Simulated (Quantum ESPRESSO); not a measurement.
## BaF2 (Frankdicksonite): electronic free energy of the static lattice less the lowest against volume, fitted and tested on a withheld row

System: BaF2 (Frankdicksonite), 1 Ba and 2 F in the cell, space group Fm-3m. From the study “BaF2 (Frankdicksonite): from Born charge to LO-TO splitting”.

Method: DFT PBE, scalar-relativistic, plane waves, PseudoDojo norm-conserving pseudopotentials (Quantum ESPRESSO 7.5). Settings shared by all rows: cutoff 92 Ry, 8×8×8 k-mesh, fixed occupations, SCF threshold 1.00e-12 Ry.

Each row is one run; the cell is scaled evenly and the fractional positions agree within 0.0002.

The table, with one value held back (times on 4 MPI ranks of Arm Neoverse V2, shared host):

```tsv
volume (Å³/atom)	electronic free energy of the static lattice less the lowest (meV/atom)	time
19.219	13.89	19 s
19.832	?	19 s
20.446	0.00	20 s
21.059	2.91	17 s
21.673	11.02	23 s
```

Q: What electronic free energy of the static lattice less the lowest should the row at volume = 19.832 Å³/atom hold? Fit a suitable law to the other rows.

**Law.** Energy against volume follows the Birch–Murnaghan form, which is a polynomial in the Eulerian strain: second order (which fixes B′ at 4), a parabola in t = (V/20.446)^(−2/3) − 1. In symbols, E = c0 + c1 t + c2 t², with electronic free energy of the static lattice less the lowest in meV/atom.

**Fit.** Least squares on 4 rows gives c0 = 0.029834, c1 = 4.609 and c2 = 7700.

```tsv
volume (Å³/atom)	t	computed	fit	computed − fit
19.219	0.042122	13.89	13.886	0.004
20.446	0	0.00	0.030	-0.030
21.059	-0.019501	2.91	2.868	0.042
21.673	-0.038108	11.02	11.036	-0.016
```

The slope vanishes at t = -2.99e-4, so the minimum lies at V = 20.446 × (1 + t)^(−3/2) = 20.46 Å³/atom. There B = V d²E/dV² = (4/9)(1 + t)² (d²E/dt²) / V = 53.6 GPa.

**Prediction.** At volume = 19.832 Å³/atom, t = 0.020535, so the law predicts 3.371 meV/atom. The computed value is 3.27 meV/atom, 0.101 below the prediction. The row lies between fitted rows, so this is an interpolation.

[Host names and launcher messages were left out of these logs when they were recorded.]

[Logs are printed without paths, hosts, clocks, repeated set-up lines and the standing remarks that a program may print on its own settings, such as how far it seeks lower states.]

[Hosts, paths, dates, database ids (printed as entryN), source tags and the programs' standing remarks are cut or masked in the printed files.]
